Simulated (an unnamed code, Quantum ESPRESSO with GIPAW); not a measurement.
# Solid-state NMR of NaOH by GIPAW, part 2 of 2

The task is to compute the NMR parameters of NaOH site by site.

Quantum ESPRESSO with GIPAW; PBEsol.

So far. Step 3 (Magnetic response): In this run the largest span is that of O(2) (site symmetry m), with principal values 241.4, 249.8 and 289.6 ppm. On O(2) the most shielded direction lies along its short bond to H: a field along the bond can't mix the bonding orbital with those across it, so the paramagnetic term is smallest there.

## Step 4: Electric field gradients

Level of this step: DFT, PBEsol, plane-wave PAW, default files, scalar-relativistic, field gradients (unnamed code).

23Na, 2H and 17O have a quadrupole moment, which couples to the field gradient and broadens the lines. The gradient is a property of the ground-state density and needs no response; it is taken from a second code that counts the whole PAW charge. C_Q = eQV_zz/h, with Q = 0.104 barn for 23Na, 0.00285783 barn for 2H, -0.02558 barn for 17O.

This step: DFT, PBEsol, plane-wave PAW, default files (PAW set soft_2), scalar-relativistic, field gradients (unnamed code), on the same atoms.

input.yaml reads:

```yaml
crystal:
  lattice:
    - [5.695037, -1.792277, 0.0]
    - [5.695037, 1.792277, 0.0]
    - [-0.557165, 0.0, 3.305411]
  atoms:
    - { symbol: Na, position: [0.6514998926, 0.6514998926, 0.8006639758] }
    - { symbol: Na, position: [0.3612140483, 0.3612140483, 0.2610780639] }
    - { symbol: O, position: [0.8594147045, 0.8594147045, 0.7548132443] }
    - { symbol: O, position: [0.1312406265, 0.1312406265, 0.2081387284] }
    - { symbol: H, position: [0.9428563599, 0.9428563599, 0.8877230601] }
    - { symbol: H, position: [0.1852693682, 0.1852693682, 0.4651359276] }
kpoints:
  mp_grid: { grid: [5, 5, 5] }
scf:
  occupations: { method: fixed }
hamiltonian:
  xc: pbesol
output:
  forces: false
  stress: false
  efg:
    quadrupole_moments_barn: { Na: 0.104, O: -0.02558, H: 0.00285783 }
```

On the command line:

```sh
$ dft run input.yaml --threads 4 --pin off --max-ram 8192MiB --backend cpu --events-out ev --progress --plain --runs-dir out
```

What it wrote:

```text
[... set-up, SCF cycles and energies left out ...]
--- PAW observables at the nuclei: V_zz in 10²¹ V/m², potentials from the cell's mean, atoms counted from 1 ---
  atom   1  Na V_zz =    +1.174694   η = 0.2436   by run symmetry: allowed   C_q = +2.9540 MHz
  atom   2  Na V_zz =    +2.043579   η = 0.3078   by run symmetry: allowed   C_q = +5.1390 MHz
  atom   3  O  V_zz =   +13.001620   η = 0.1724   by run symmetry: allowed   C_q = -8.0418 MHz
  atom   4  O  V_zz =   +14.346513   η = 0.0401   by run symmetry: allowed   C_q = -8.8736 MHz
  atom   5  H  V_zz =    +4.040749   η = 0.0256   by run symmetry: allowed   C_q = +0.2792 MHz
  atom   6  H  V_zz =    +4.433761   η = 0.0091   by run symmetry: allowed   C_q = +0.3064 MHz
[the lines on potentials at the nuclei are left out]
```

Elapsed: 1.3 s, on 4 threads of Arm Neoverse V2, shared host; peak memory 0.37 GiB; 4.3 s of CPU time.

gipaw.x (job efg) gives them too; on PAW files it lacks the augmentation charge of neighbouring atoms. V_zz in 10²¹ V/m²:

```tsv
site	unnamed code	gipaw.x	η_Q, first	η_Q, second
Na(1)	1.175	1.219	0.24	0.27
Na(2)	2.044	2.098	0.31	0.34
O(1)	13.002	12.521	0.17	0.19
O(2)	14.347	14.059	0.04	0.01
H(1)	4.041	4.879	0.03	0.06
H(2)	4.434	4.974	0.01	0.05
```

Among gradients over 0.05 the ratio is farthest from one on H(1), by 21 %; the first column is used below.

Among nuclei of half-integer spin the second-order effect is largest for 17O on O(2) (spin 5/2, C_Q -8.87 MHz): at 9.4 T it moves the centre of gravity of the MAS line by -160 ppm from δ_iso, and by a quarter of that at twice the field, by δ_Q = −(3/40)(C_Q/ν0)²(1 + η²/3)[I(I+1) − 3/4]/[I²(2I−1)²] × 10⁶ ppm with ν0 = 54.3 MHz.

## Step 5: From shieldings to shifts

Spectra are read against a reference compound, and shifts rise as shieldings fall. A slope other than one corrects for the functional's tendency to overstate or understate differences of shielding. For ¹H and ⁷Li, with little paramagnetic shielding, slope and scatter come mostly from geometry, vibration and the shape term.

To turn shieldings into shifts, lines fitted to measured solids are used. 23Na: δ = (539.3 − σ), zero at aqueous Na+, fitted to 4 measured values, from Na2Si2O5, NaCl, NaF and NaI, with a scatter of 2.1 ppm r.m.s., on σ without the shape term; 1H: δ = (29.97 − σ) / 1.233, zero at TMS, fitted to 10 measured values, from Ca(BH4)2, Ca(OH)2, CsH2PO4, LiBH4, LiH, MgH2, NaH and NH4H2PO4, with a scatter of 0.56 ppm r.m.s. (this compound left out), with σ taken with the shape term of a sphere (7.2 ppm here). Kinds of site that fitted badly were split off after the misses were seen, so the scatter is that of the points kept.

Covalently bonded atoms count as neighbours within 1.18 times the sum of their radii. Otherwise a cation's neighbours lie within 1.2 times its shortest bond (1.3 for large cations, each anion's radius taken off where they differ), and an anion's are the cations that count it.

```tsv
site	atom no.	atoms in cell	surroundings	bonds (Å)	δ_iso (ppm)	C_Q (MHz)	η_Q
Na(1)	1	1	NaO5	2.29 to 2.66	18.4	2.95	0.24
Na(2)	2	1	NaO5	2.44 to 2.60	19.5	5.14	0.31
O(1)	3	1	hydroxyl; 6 neighbours	0.98 to 2.47	-	-8.04	0.17
O(2)	4	1	hydroxyl; 6 neighbours	0.97 to 2.66	-	-8.87	0.04
H(1)	5	1	bound to O, H bond to O at 2.23 Å	0.980	-0.82	0.279	0.03
H(2)	6	1	bound to O	0.972	-2.83	0.306	0.01
```

The 2 Na sites spread over 1.2 ppm in shielding, from Na(2) (least shielded) to Na(1). The 2 O sites spread over 6.0 ppm in shielding, from O(2) (least shielded) to O(1). The 2 H sites spread over 2.47 ppm in shielding, from H(1) (least shielded) to H(2).

Simulated spectrum: 23Na fast MAS, 14.1 T (158.9 MHz), central transition to second order, lines broadened by 0.91 ppm; rigid lattice, with dipolar and J couplings and satellite transitions left out.

(δ (ppm), intensity): (22.7, 0.00), (20.4, 0.00), (18.0, 0.01), (15.7, 0.52), (13.5, 1.00), (11.2, 0.69), (8.8, 0.67), (6.7, 0.83), (5.9, 0.99), (4.3, 0.71), (2.0, 0.33), (-0.2, 0.27), (-2.6, 0.24), (-4.9, 0.17), (-7.3, 0.16), (-9.4, 0.16), (-11.8, 0.17), (-14.1, 0.19), (-16.3, 0.22), (-17.9, 0.32), (-18.7, 0.26), (-21.0, 0.15), (-23.2, 0.13), (-25.5, 0.11), (-27.9, 0.08), (-30.2, 0.03), (-32.4, 0.03), (-34.8, 0.02), (-37.1, 0.02), (-39.3, 0.02), (-41.6, 0.02), (-44.0, 0.02), (-46.1, 0.02), (-48.5, 0.00), (-50.8, 0.00), (-53.0, 0.00)

Most prominent maxima (ppm: height): 13.5: 1.00, 5.9: 0.99, -17.9: 0.32.

Simulated spectrum: 1H MAS at 40 kHz, 23.5 T (1000.6 MHz), lines broadened by 0.5 ppm; rigid lattice, with dipolar and J couplings left out. Lines over 1.5 % of the strongest (ppm: area): -0.82: 0.99, -2.83: 1.00.

At this broadening the 2 isotropic lines are resolved; in a real sample the residual dipolar coupling among these abundant spins may hide that.

## Step 6: What came out

```
23Na shift                       : 19.5, 18.4 ppm
23Na size of C_Q                 : 5.14, 2.95 MHz
1H shift                         : -0.82, -2.83 ppm
2H size of C_Q                   : 0.279, 0.306 MHz
17O shielding without shape term : 260.3, 266.3 ppm
17O size of C_Q                  : 8.87, 8.04 MHz
```

**Reading.** 23Na has 2 sites, in the ratio 1:1: Na(2) (NaO5) at a shift of 19.5 and Na(1) (NaO5) at a shift of 18.4 ppm. The closest two lie 1.2 ppm apart, less than the scatter of the reference line; errors within one crystal cancel in part, but their order is not certain. 1H has 2 sites, in the ratio 1:1: H(1) (bound to O, H bond to O at 2.23 Å) at a shift of -0.82 and H(2) (bound to O) at a shift of -2.83 ppm. No sound run at another cutoff or mesh is at hand, so convergence rests on the f-sum rule and on experience with these files. Hydrogen's values are less sure: spans of ¹H carry errors of some ppm on PAW files, the bulk susceptibility matters on its narrow scale, and it is treated as a fixed classical nucleus at 0 K. In PBE checks against another PAW code, field gradients made this way came out 2 to 6 % larger on O (three silicas and corundum) and 10 % smaller on Al (corundum alone). This build of gipaw.x prints that it is not audited and that its numbers are no references by themselves. It also reports spline_ps as false although the input sets it; why was not traced.

[Banner, clock, file and message-heading lines were taken out of the pw.x and gipaw.x logs.]

[Logs are printed without paths, hosts, clocks, repeated set-up lines and the standing remarks that a program may print on its own settings, such as how far it seeks lower states.]

[Hosts, paths, dates, database ids (printed as entryN), source tags and the programs' standing remarks are cut or masked in the printed files.]

[Where no reference line passes its bar on scatter, no shift is given, so a measured shift of this compound may stand uncompared.]

[This study's Quantum ESPRESSO runs used a patched development version (8.0dev).]
